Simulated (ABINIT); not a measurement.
# How the form of the self-energy moves the gap of MgO (P6_3mc), part 2 of 2

Aim: compare treatments of exchange, screening and correlation for the gap of MgO (P6_3mc).

ABINIT 10.8.3; PBEsol and many-body steps on it, plane waves. Known limits of the many-body steps: not at the basis limit; coarse k mesh.

So far. Step 5 (G0W0, Hybertsen-Louie plasmon pole): Against G0W0 in ABINIT (3×3×2 mesh, 81 bands, screening to 152.4 eV, Godby-Needs plasmon pole), the gap moves by +0.378 eV. Step 6 (G0W0, von der Linden-Horsch plasmon pole): Against G0W0 in ABINIT (3×3×2 mesh, 81 bands, screening to 152.4 eV, Godby-Needs plasmon pole), the gap moves by +0.075 eV.

**7. G0W0, Engel-Farid plasmon pole**

Level of this step: G0W0 on PBEsol, plane waves, norm-conserving pseudopotentials (ABINIT).

Input file run.abi:

```
acell 3*1.0 Angstrom
rprim 
  3.307786986490 0.000000000027 0.000000000000
  -1.653893493269 2.864627560595 0.000000000000
  0.000000000000 0.000000000000 4.982881670000
ntypat 2
znucl 12 8
natom 4
typat 1 1 2 2
xred 
  0.333333333333 0.666666666667 0.002159740000
  0.666666666667 0.333333333333 0.502159740000
  0.333333333333 0.666666666667 0.402440260000
  0.666666666667 0.333333333333 0.902440260000
pp_dirpath "pseudos"
pseudos "Mg.upf, O.upf"
ecut 38
ngkpt 3 3 2
nshiftk 1
shiftk 0 0 0
kptopt 1
chksymbreak 0
istwfk *1
occopt 1
irdwfk 1
optdriver 4
nband 81
gwcalctyp 0
ecutsigx 38
symsigma 1
nkptgw 1
kptgw 
  0.0000000000 0.0000000000 0.0000000000
bdgw 
  14 18
ecuteps 5.6
irdscr 1
ppmodel 4
indata_prefix "in"
outdata_prefix "out"
tmpdata_prefix "tmp"
```

Launch:

```console
OMP_NUM_THREADS=1 mpirun -n 4 abinit run.abi > log
```

Numbers of over 12 decimals in the logs are rounded to 6 here.

What it wrote:

```text
.Version 10.8.3 of ABINIT. v10.8.2 released Aug 2026.

 Symmetries : space group P6_3 m c (#186); Bravais hP (primitive hexag.)
[... echo of the input left out ...]
== DATASET  1 ==================================================================
-   mpi_nproc: 4, omp_nthreads: 1 (-1 if OMP is not activated)

--- !DatasetInfo
iteration_state: {dtset: 1, }
dimensions: {natom: 4, nkpt: 6, mband: 81, nsppol: 1, nspinor: 1, nspden: 1, mpw: 3588, }
cutoff_energies: {ecut:  38.0, pawecutdg:  -1.0, }
[...]
16   2.259 -19.448 -24.889   4.182   0.815  -0.227 -20.474  -1.026   1.233
       17   5.624 -10.879  -6.575  -3.169   0.869  -0.150  -9.892   0.987   6.610
       18  10.677 -10.754  -5.463  -3.715   0.869  -0.151  -9.384   1.370  12.047

== END DATASET(S) ==============================================================
================================================================================

 -outvars: echo values of variables after computation  --------
           etotal      0.0000000000E+00
            nband          81
             nkpt           6
          spgroup         186
 [... the other variables as echoed above ...]

 Calculation completed.
```

The job ended after 2.5 s (4 MPI ranks of Arm Neoverse V2, shared host; peak memory 0.14 GiB; 9.6 s of CPU time).

Numbers from this step:

- G0W0 gap on the points computed: 5.377 eV
- starting gap on the mesh: 3.365 eV
- k of the valence top: 0, 0, 0
- k of the conduction bottom: 0, 0, 0
- least direct G0W0 gap on the computed points: 5.377 eV

Against G0W0 in ABINIT (3×3×2 mesh, 81 bands, screening to 152.4 eV, Godby-Needs plasmon pole), the gap moves by +0.034 eV.

**8. One-shot SEX**

This step: one-shot SEX on PBEsol, plane waves, norm-conserving pseudopotentials.

Edit run.abi of step 7 so:

```diff
@@ -27,3 +27,3 @@
 nband 81
-gwcalctyp 0
+gwcalctyp 6
 ecutsigx 38
@@ -37,3 +37,2 @@
 irdscr 1
-ppmodel 4
 indata_prefix "in"
```

What it wrote:

```text
.Version 10.8.3 of ABINIT. v10.8.2 released Aug 2026.

 Symmetries : space group P6_3 m c (#186); Bravais hP (primitive hexag.)
[... echo of the input left out ...]
== DATASET  1 ==================================================================
-   mpi_nproc: 4, omp_nthreads: 1 (-1 if OMP is not activated)

--- !DatasetInfo
iteration_state: {dtset: 1, }
dimensions: {natom: 4, nkpt: 6, mband: 81, nsppol: 1, nspinor: 1, nspden: 1, mpw: 3588, }
cutoff_energies: {ecut:  38.0, pawecutdg:  -1.0, }
[...]
16   2.259 -19.448 -24.889  13.124   1.000   0.000 -11.765   7.683   9.942
       17   5.624 -10.879  -6.575   3.015   1.000   0.000  -3.559   7.319  12.943
       18  10.677 -10.754  -5.463   2.079   1.000   0.000  -3.384   7.369  18.047

== END DATASET(S) ==============================================================
================================================================================

 -outvars: echo values of variables after computation  --------
           etotal      0.0000000000E+00
            nband          81
             nkpt           6
          spgroup         186
 [... the other variables as echoed above ...]

 Calculation completed.
```

The job ended after 1.9 s (4 MPI ranks; peak memory 0.12 GiB; 7.3 s of CPU time).

This step gave:

- quasiparticle gap on the points computed: 3.001 eV
- starting gap on the mesh: 3.365 eV
- k of the valence top: 0, 0, 0
- k of the conduction bottom: 0, 0, 0
- least direct quasiparticle gap on the computed points: 3.001 eV

Against G0W0 in ABINIT (3×3×2 mesh, 81 bands, screening to 152.4 eV, Godby-Needs plasmon pole), the gap moves by −2.342 eV.

**9. One-shot COHSEX**

This step: one-shot COHSEX on PBEsol, plane waves, norm-conserving pseudopotentials.

Edit run.abi of step 8 so:

```diff
@@ -27,3 +27,3 @@
 nband 81
-gwcalctyp 6
+gwcalctyp 7
 ecutsigx 38
```

What it wrote:

```text
.Version 10.8.3 of ABINIT. v10.8.2 released Aug 2026.

 Symmetries : space group P6_3 m c (#186); Bravais hP (primitive hexag.)
[... echo of the input left out ...]
== DATASET  1 ==================================================================
-   mpi_nproc: 4, omp_nthreads: 1 (-1 if OMP is not activated)

--- !DatasetInfo
iteration_state: {dtset: 1, }
dimensions: {natom: 4, nkpt: 6, mband: 81, nsppol: 1, nspinor: 1, nspden: 1, mpw: 3588, }
cutoff_energies: {ecut:  38.0, pawecutdg:  -1.0, }
[...]
16   2.259 -19.448 -24.889   1.942   1.000   0.000 -22.947  -3.499  -1.240
       17   5.624 -10.879  -6.575  -4.103   1.000   0.000 -10.677   0.201   5.825
       18  10.677 -10.754  -5.463  -4.717   1.000   0.000 -10.180   0.574  11.251

== END DATASET(S) ==============================================================
================================================================================

 -outvars: echo values of variables after computation  --------
           etotal      0.0000000000E+00
            nband          81
             nkpt           6
          spgroup         186
 [... the other variables as echoed above ...]

 Calculation completed.
```

Run time: 1.9 s. Hardware: 4 MPI ranks; peak memory 0.12 GiB; 7.3 s of CPU time.

This step gave:

| Quantity | Value |
| --- | --- |
| quasiparticle gap on the points computed | 7.065 eV |
| starting gap on the mesh | 3.365 eV |
| k of the valence top | 0, 0, 0 |
| k of the conduction bottom | 0, 0, 0 |
| least direct quasiparticle gap on the computed points | 7.065 eV |

Against G0W0 in ABINIT (3×3×2 mesh, 81 bands, screening to 152.4 eV, Godby-Needs plasmon pole), the gap moves by +1.722 eV.

**10. One-shot Hartree-Fock**

This step: one-shot Hartree-Fock on PBEsol, plane waves, norm-conserving pseudopotentials.

Edit run.abi of step 9 so:

```diff
@@ -26,4 +26,4 @@
 optdriver 4
-nband 81
-gwcalctyp 7
+nband 20
+gwcalctyp 5
 ecutsigx 38
@@ -35,4 +35,4 @@
   14 18
-ecuteps 5.6
-irdscr 1
+ixc_sigma 40
+fftgw 31
 indata_prefix "in"
```

What it wrote:

```text
.Version 10.8.3 of ABINIT. v10.8.2 released Aug 2026.

 Symmetries : space group P6_3 m c (#186); Bravais hP (primitive hexag.)
[... echo of the input left out ...]
== DATASET  1 ==================================================================
-   mpi_nproc: 4, omp_nthreads: 1 (-1 if OMP is not activated)

--- !DatasetInfo
iteration_state: {dtset: 1, }
dimensions: {natom: 4, nkpt: 6, mband: 20, nsppol: 1, nspinor: 1, nspden: 1, mpw: 3588, }
cutoff_energies: {ecut:  38.0, pawecutdg:  -1.0, }
[...]
16   2.259 -19.448 -24.889   0.000   1.000   0.000 -24.889  -5.441  -3.182
       17   5.624 -10.879  -6.575   0.000   1.000   0.000  -6.575   4.304   9.927
       18  10.677 -10.754  -5.463   0.000   1.000   0.000  -5.463   5.291  15.968

== END DATASET(S) ==============================================================
================================================================================

 -outvars: echo values of variables after computation  --------
           etotal      0.0000000000E+00
            nband          20
             nkpt           6
          spgroup         186
 [... the other variables as echoed above ...]

 Calculation completed.
```

Run time: 1.8 s. Hardware: 4 MPI ranks; peak memory 0.11 GiB; 7 s of CPU time.

This step gave:

| Item | Value |
| --- | --- |
| quasiparticle gap on the points computed | 13.11 eV |
| starting gap on the mesh | 3.365 eV |
| k of the valence top | 0, 0, 0 |
| k of the conduction bottom | 0, 0, 0 |
| least direct quasiparticle gap on the computed points | 13.11 eV |

Against G0W0 in ABINIT (3×3×2 mesh, 81 bands, screening to 152.4 eV, Godby-Needs plasmon pole), the gap moves by +7.766 eV.

**11. Screening, 3×3×2 mesh, 81 bands, screening to 152.4 eV**

This step: RPA screening on PBEsol, plane waves, norm-conserving pseudopotentials.

Edit run.abi of step 10 so:

```diff
@@ -25,14 +25,14 @@
 irdwfk 1
-optdriver 4
-nband 20
-gwcalctyp 5
-ecutsigx 38
-symsigma 1
-nkptgw 1
-kptgw 
-  0.0000000000 0.0000000000 0.0000000000
-bdgw 
-  14 18
-ixc_sigma 40
-fftgw 31
+optdriver 3
+nband 81
+ecuteps 5.6
+inclvkb 2
+awtr 1
+symchi 1
+gwcalctyp 2
+nfreqre 16
+freqremax 40 eV
+nfreqim 8
+spmeth 1
+nomegasf 120
 indata_prefix "in"
```

What it wrote:

```text
.Version 10.8.3 of ABINIT. v10.8.2 released Aug 2026.

 Symmetries : space group P6_3 m c (#186); Bravais hP (primitive hexag.)
[... echo of the input left out ...]
== DATASET  1 ==================================================================
-   mpi_nproc: 4, omp_nthreads: 1 (-1 if OMP is not activated)

--- !DatasetInfo
iteration_state: {dtset: 1, }
dimensions: {natom: 4, nkpt: 6, mband: 81, nsppol: 1, nspinor: 1, nspden: 1, mpw: 3588, }
cutoff_energies: {ecut:  38.0, pawecutdg:  -1.0, }
electrons: {nelect:   3.20000000E+01, charge:   0.00000000E+00, occopt:   1.00000000E+00, tsmear:   1.00000000E-02, }

 SCREENING: Calculation of the susceptibility and dielectric matrices

 Based on a program developped by R.W. Godby, V. Olevano, G. Onida, and L. Reining.
 Incorporated in ABINIT by V. Olevano, G.-M. Rignanese, and M. Torrent.
.Using double precision arithmetic ; gwpc =  8

[... cell and pseudopotentials left out ...]
--------------------------------------------------------------------------------

 ==== K-mesh for the wavefunctions ====
 Number of points in the irreducible wedge :     6
[... list of points left out ...]
 Together with 12 symmetry operations and time-reversal symmetry
 yields    18 points in the full Brillouin Zone.

 ==== Q-mesh for the screening function ====
 Number of points in the irreducible wedge :     6
[... list of points left out ...]
 Together with 12 symmetry operations and time-reversal symmetry
 yields    18 points in the full Brillouin Zone.

 setmesh: FFT mesh size selected  =    24x   24x   40
          total number of points  =        23040

 vcoul_init : cutoff-mode = AUXILIARY_FUNCTION
 q-points for optical limit:   1
     1)      0.000010    0.000020    0.000030

- screening: taking advantage of time-reversal symmetry
- Maximum band index for partially occupied states nbvw = 16
- Remaining bands to be divided among processors   nbcw = 65
- Number of bands treated by each node ~16

 Number of electrons calculated from density =   32.0000; Expected =   32.0000
 average of density, n =  0.100431
 r_s =    1.3346
 omega_plasma =   30.5696 [eV]

 calculating chi0 at frequencies [eV] :
  1    0.000000E+00    0.000000E+00
  2    2.666667E+00    0.000000E+00
  3    5.333333E+00    0.000000E+00
[...]
23    0.000000E+00    7.785534E+01
 24    0.000000E+00    1.096212E+02

--------------------------------------------------------------------------------
  q-point number  1        q = ( 0.000000, 0.000000, 0.000000) [r.l.u.]
--------------------------------------------------------------------------------
[... chi0 elements left out ...]
  [... further frequencies ...]

 No. of calculated frequencies >  15, stop printing
 For q-point:  0.000010 0.000020 0.000030
  dielectric constant =   3.1787
  dielectric constant without local fields =   3.4266

  Average fulfillment of the sum rule on Im[epsilon] for q-point    1 :     45.98  [%]
[... wings left out ...]
  q-point number  2        q = ( 0.333333, 0.000000, 0.000000) [r.l.u.]
--------------------------------------------------------------------------------
[... chi0 elements left out ...]
  [... further frequencies ...]

 No. of calculated frequencies >  15, stop printing
  Average fulfillment of the sum rule on Im[epsilon] for q-point    2 :     51.58  [%]

 [... 4 further q-points ...]
```

The job ended after 12 s (4 MPI ranks; peak memory 0.83 GiB; 47 s of CPU time).

This step gave:

| Quantity | Value |
| --- | --- |
| ε∞ with local fields, on this mesh, along the program's q direction | 3.179 |
| the same without local fields | 3.427 |
| plasma frequency | 30.57 eV |
| plane waves in the screening matrix | 197 |

**12. G0W0, contour deformation**

This step: G0W0 on PBEsol, plane waves, norm-conserving pseudopotentials.

Edit run.abi of step 11 so:

```diff
@@ -25,14 +25,14 @@
 irdwfk 1
-optdriver 3
+optdriver 4
 nband 81
+gwcalctyp 2
+ecutsigx 38
+symsigma 1
+nkptgw 1
+kptgw 
+  0.0000000000 0.0000000000 0.0000000000
+bdgw 
+  14 18
 ecuteps 5.6
-inclvkb 2
-awtr 1
-symchi 1
-gwcalctyp 2
-nfreqre 16
-freqremax 40 eV
-nfreqim 8
-spmeth 1
-nomegasf 120
+irdscr 1
 indata_prefix "in"
```

What it wrote:

```text
.Version 10.8.3 of ABINIT. v10.8.2 released Aug 2026.

 Symmetries : space group P6_3 m c (#186); Bravais hP (primitive hexag.)
[... echo of the input left out ...]
== DATASET  1 ==================================================================
-   mpi_nproc: 4, omp_nthreads: 1 (-1 if OMP is not activated)

--- !DatasetInfo
iteration_state: {dtset: 1, }
dimensions: {natom: 4, nkpt: 6, mband: 81, nsppol: 1, nspinor: 1, nspden: 1, mpw: 3588, }
cutoff_energies: {ecut:  38.0, pawecutdg:  -1.0, }
[...]
15   1.814 -19.089 -24.713   4.332   0.744  -0.344 -20.051  -0.961   0.853
[...]
18  10.677 -10.754  -5.463  -3.612   0.804  -0.244  -9.404   1.349  12.027
       18   0.000   0.000   0.000  -0.003   0.000   0.000  -0.002  -0.002  -0.002

== END DATASET(S) ==============================================================
================================================================================

 -outvars: echo values of variables after computation  --------
           etotal      0.0000000000E+00
            nband          81
             nkpt           6
          spgroup         186
 [... the other variables as echoed above ...]

 Calculation completed.
```

It took 2.5 s on 4 MPI ranks; peak memory 0.22 GiB.

This step gave:

| Item | Value |
| --- | --- |
| G0W0 gap on the points computed | 5.286 eV |
| starting gap on the mesh | 3.365 eV |
| k of the valence top | 0, 0, 0 |
| k of the conduction bottom | 0, 0, 0 |
| least direct G0W0 gap on the computed points | 5.286 eV |

Against G0W0 in ABINIT (3×3×2 mesh, 81 bands, screening to 152.4 eV, Godby-Needs plasmon pole), the gap moves by −0.057 eV.

**13. Screening, 3×3×2 mesh, 81 bands, screening to 152.4 eV**

This step: RPA screening on PBEsol, plane waves, norm-conserving pseudopotentials.

Edit run.abi of step 12 so:

```diff
@@ -25,14 +25,11 @@
 irdwfk 1
-optdriver 4
+optdriver 3
 nband 81
-gwcalctyp 2
-ecutsigx 38
-symsigma 1
-nkptgw 1
-kptgw 
-  0.0000000000 0.0000000000 0.0000000000
-bdgw 
-  14 18
 ecuteps 5.6
-irdscr 1
+inclvkb 2
+awtr 1
+symchi 1
+gwcalctyp 1
+nfreqre 0
+nfreqim 16
 indata_prefix "in"
```

What it wrote:

```text
.Version 10.8.3 of ABINIT. v10.8.2 released Aug 2026.

 Symmetries : space group P6_3 m c (#186); Bravais hP (primitive hexag.)
[... echo of the input left out ...]
== DATASET  1 ==================================================================
-   mpi_nproc: 4, omp_nthreads: 1 (-1 if OMP is not activated)

--- !DatasetInfo
iteration_state: {dtset: 1, }
dimensions: {natom: 4, nkpt: 6, mband: 81, nsppol: 1, nspinor: 1, nspden: 1, mpw: 3588, }
cutoff_energies: {ecut:  38.0, pawecutdg:  -1.0, }
[...]
No. of calculated frequencies >  15, stop printing
 For q-point:  0.000010 0.000020 0.000030
  dielectric constant =   3.1508
  dielectric constant without local fields =   3.3959

  Average fulfillment of the sum rule on Im[epsilon] for q-point    1 :     45.98  [%]
[... wings left out ...]
  q-point number  2        q = ( 0.333333, 0.000000, 0.000000) [r.l.u.]
--------------------------------------------------------------------------------
[... chi0 elements left out ...]
  [... further frequencies ...]

 No. of calculated frequencies >  15, stop printing
  Average fulfillment of the sum rule on Im[epsilon] for q-point    2 :     51.57  [%]

 [... 4 further q-points ...]
```

Run time: 17 s. Hardware: 4 MPI ranks; peak memory 0.62 GiB.

Numbers from this step:

```yaml
eps_infinity_with_local_fields_on_this_mesh_along_the_program_s_q_direction: 3.151
the_same_without_local_fields: 3.396
plasma_frequency: 30.57 eV
plane_waves_in_the_screening_matrix: 197
```

**14. G0W0, analytic continuation**

This step: G0W0 on PBEsol, plane waves, norm-conserving pseudopotentials.

Edit run.abi of step 13 so:

```diff
@@ -25,11 +25,16 @@
 irdwfk 1
-optdriver 3
+optdriver 4
 nband 81
+gwcalctyp 1
+ecutsigx 38
+symsigma 1
+nkptgw 1
+kptgw 
+  0.0000000000 0.0000000000 0.0000000000
+bdgw 
+  14 18
 ecuteps 5.6
-inclvkb 2
-awtr 1
-symchi 1
-gwcalctyp 1
-nfreqre 0
-nfreqim 16
+irdscr 1
+nomegasi 12
+omegasimax 25 eV
 indata_prefix "in"
```

What it wrote:

```text
.Version 10.8.3 of ABINIT. v10.8.2 released Aug 2026.

 Symmetries : space group P6_3 m c (#186); Bravais hP (primitive hexag.)
[... echo of the input left out ...]
== DATASET  1 ==================================================================
-   mpi_nproc: 4, omp_nthreads: 1 (-1 if OMP is not activated)

--- !DatasetInfo
iteration_state: {dtset: 1, }
dimensions: {natom: 4, nkpt: 6, mband: 81, nsppol: 1, nspinor: 1, nspden: 1, mpw: 3588, }
cutoff_energies: {ecut:  38.0, pawecutdg:  -1.0, }
[...]
15  -2.127 -19.089 -24.713   4.325   0.752  -0.329 -20.047  -0.958  -3.085
[...]
18   6.736 -10.754  -5.463  -3.524   0.857  -0.167  -9.248   1.506   8.242
       18   0.000   0.000   0.000  -0.051  -0.012  -0.017  -0.068  -0.068  -0.068

== END DATASET(S) ==============================================================
================================================================================

 -outvars: echo values of variables after computation  --------
           etotal      0.0000000000E+00
            nband          81
             nkpt           6
          spgroup         186
 [... the other variables as echoed above ...]

 Calculation completed.
```

It took 2.9 s on 4 MPI ranks; peak memory 0.2 GiB; 11 s of CPU time.

This step gave:

| Quantity | Value |
| --- | --- |
| G0W0 gap on the points computed | 5.316 eV |
| starting gap on the mesh | 3.365 eV |
| k of the valence top | 0, 0, 0 |
| k of the conduction bottom | 0, 0, 0 |
| least direct G0W0 gap on the computed points | 5.316 eV |

Against G0W0 in ABINIT (3×3×2 mesh, 81 bands, screening to 152.4 eV, Godby-Needs plasmon pole), the gap moves by −0.027 eV.

**15. Side by side**

Times are wall times on 4 MPI ranks of Arm Neoverse V2, shared host, good to a factor of about two. A run's time includes the screening step that it read.

```tsv
run	mesh	bands	screening cutoff (eV)	DFT gap (eV)	gap on the mesh (eV)	direct (eV)	ε∞ used	time
G0W0, Godby-Needs plasmon pole	3×3×2	81	152.4	3.365	5.343	5.343	3.15	12 s
G0W0, Hybertsen-Louie plasmon pole	3×3×2	81	152.4	3.365	5.721	5.721	3.15	12 s
G0W0, von der Linden-Horsch plasmon pole	3×3×2	81	152.4	3.365	5.418	5.418	3.15	11 s
G0W0, Engel-Farid plasmon pole	3×3×2	81	152.4	3.365	5.377	5.377	3.15	11 s
one-shot SEX	3×3×2	81	152.4	3.365	3.001	3.001	3.15	11 s
one-shot COHSEX	3×3×2	81	152.4	3.365	7.065	7.065	3.15	11 s
one-shot Hartree-Fock	3×3×2	-	-	3.365	13.109	13.109	-	1.8 s
G0W0, contour deformation	3×3×2	81	152.4	3.365	5.286	5.286	3.18	14 s
G0W0, analytic continuation	3×3×2	81	152.4	3.365	5.316	5.316	3.15	20 s
```

**16. What came out**

```
G0W0, Godby-Needs plasmon pole           : 5.343 eV
G0W0, Hybertsen-Louie plasmon pole       : 5.721 eV
G0W0, von der Linden-Horsch plasmon pole : 5.418 eV
G0W0, Engel-Farid plasmon pole           : 5.377 eV
one-shot SEX                             : 3.001 eV
one-shot COHSEX                          : 7.065 eV
one-shot Hartree-Fock                    : 13.109 eV
G0W0, contour deformation                : 5.286 eV
G0W0, analytic continuation              : 5.316 eV
known limits                             : not at the basis limit; coarse k mesh
```

G0W0, Hybertsen-Louie plasmon pole: +0.378 eV against G0W0, Godby-Needs plasmon pole. G0W0, von der Linden-Horsch plasmon pole: +0.075 eV against G0W0, Godby-Needs plasmon pole. G0W0, Engel-Farid plasmon pole: +0.034 eV against G0W0, Godby-Needs plasmon pole. One-shot SEX: −2.342 eV against G0W0, Godby-Needs plasmon pole. One-shot COHSEX: +1.722 eV against G0W0, Godby-Needs plasmon pole. One-shot Hartree-Fock: +7.766 eV against G0W0, Godby-Needs plasmon pole. G0W0, contour deformation: −0.057 eV against G0W0, Godby-Needs plasmon pole. G0W0, analytic continuation: −0.027 eV against G0W0, Godby-Needs plasmon pole. Bare exchange alone opens the gap to 13.11 eV; against G0W0, correlation takes back 7.77 eV. Static COHSEX lies above G0W0: it lacks the factor Z and overstates the Coulomb hole of the filled states. Bands and cutoff are finite, so the gap is not at the basis limit. The miss can reach some tenths of an eV and take either sign; the mesh is an error of its own. In the G0W0 runs levels were corrected at 1 k point alone, so a gap called «on the mesh» is the least over those, and an edge elsewhere would be missed. The 3×3×2 mesh is coarse for this cell, which bears on the long-range parts of exchange and screening.

[Paths, hosts, dates, memory and timing lines, banners, echoed tables and standing remarks are left out of the program output.]

[Logs are printed without paths, hosts, clocks, repeated set-up lines and the standing remarks that a program may print on its own settings, such as how far it seeks lower states.]

[Runs of the session that timed out or met a known fault of the program may be left out.]

[Hosts, paths, dates, database ids (printed as entryN), source tags and the programs' standing remarks are cut or masked in the printed files.]

[G0W0 gaps are taken among the corrected bands and points alone; a level outside them can change the order at an edge.]

[Where the unnamed code stands beside ABINIT at settings called matched, ABINIT's density can come from a denser mesh and the files from another edition; pairs whose starting gaps differed by over 0.03 eV were left out, so agreement reads better than it is.]
